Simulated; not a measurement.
## TbS: which magnetic order is lowest: cost of one run

r²SCAN with U = 2.4 eV on Tb f; plane-wave spin-polarised DFT, collinear, default PAW files, self-consistent single point. The cell holds 4 atoms.

This order needs a doubled cell of 4 atoms.

Input file input.yaml:

```yaml
crystal:
  lattice:
    - [0.0, 2.758, 2.758]
    - [2.758, 0.0, 2.758]
    - [5.516, 5.516, 0.0]
  atoms:
    - { symbol: Tb, position: [0.0, 0.0, 0.0], spin: 6.0 }
    - { symbol: Tb, position: [0.0, 0.0, 0.5], spin: -6.0 }
    - { symbol: S, position: [0.5, 0.5, 0.25] }
    - { symbol: S, position: [0.5, 0.5, 0.75] }
magnetization:
  spin_polarized: true
kpoints:
  mp_grid: { grid: [10, 10, 5] }
hamiltonian:
  xc: r2scan
  hubbard: { sites: [{ species: Tb, l: f, u_eff: 2.4 }] }
scf:
  occupations: { method: fermi_dirac, width: 0.05 }
  lower_state_search: "off"
checkpoint:
  write: ground.run
  compress: false
  write_wavefunctions: false
  write_every: 100000
```

Run with:

```console
$ dft run input.yaml --threads 2 --pin off --max-ram 5120MiB --backend cpu --events-out ev --progress --plain --runs-dir out
```

The cutoff in use is 500 eV. For reference, a run of the same kind (2 atoms, 47 k-points, 20 bands, 1,067 plane waves and two spins; 22 SCF cycles) took 15 s and 0.47 GiB on the same hardware.

In doubt: a part-filled 4f shell, where there is one, can sit in one of many states, so energies may not be the lowest and differences between runs may mislead.

Q: Estimate wall time and peak memory on 2 threads of Arm Neoverse V1, shared host.

A cutoff of 500 eV is a sphere of radius 11.5 Å⁻¹, so a cell of 84 Å³ holds about V·G³/6π² = 2,130 plane waves. Symmetry cuts the 10×10×5 mesh from 500 to 58 points. The run has 58 k-points, 38 bands, 2,135 plane waves and two spins. Taking the work of a cycle as k-points × spins × bands × plane waves, that is 4.7 times the reference, or 70 s at the reference's 22 cycles. The run needed 29 SCF cycles, which makes it about 93 s. One copy of the wavefunctions takes 0.14 GiB at 16 bytes a coefficient, against 0.03 GiB in the reference; grids, projectors and work arrays come on top. Measured: about 45 s, with a peak of 0.87 GiB. The run was quicker than this simple count says.

[Logs and program files are shortened in this print: banners, set-up blocks, solver, clock and traceback lines can be left out without a mark of their own.]

[Logs are printed without paths, hosts, clocks, repeated set-up lines and the standing remarks that a program may print on its own settings, such as how far it seeks lower states.]

[Hosts, paths, dates, database ids (printed as entryN), source tags and the programs' standing remarks are cut or masked in the printed files.]

[Where a cell is said to come from a database of computed structures, the database is the Materials Project.]
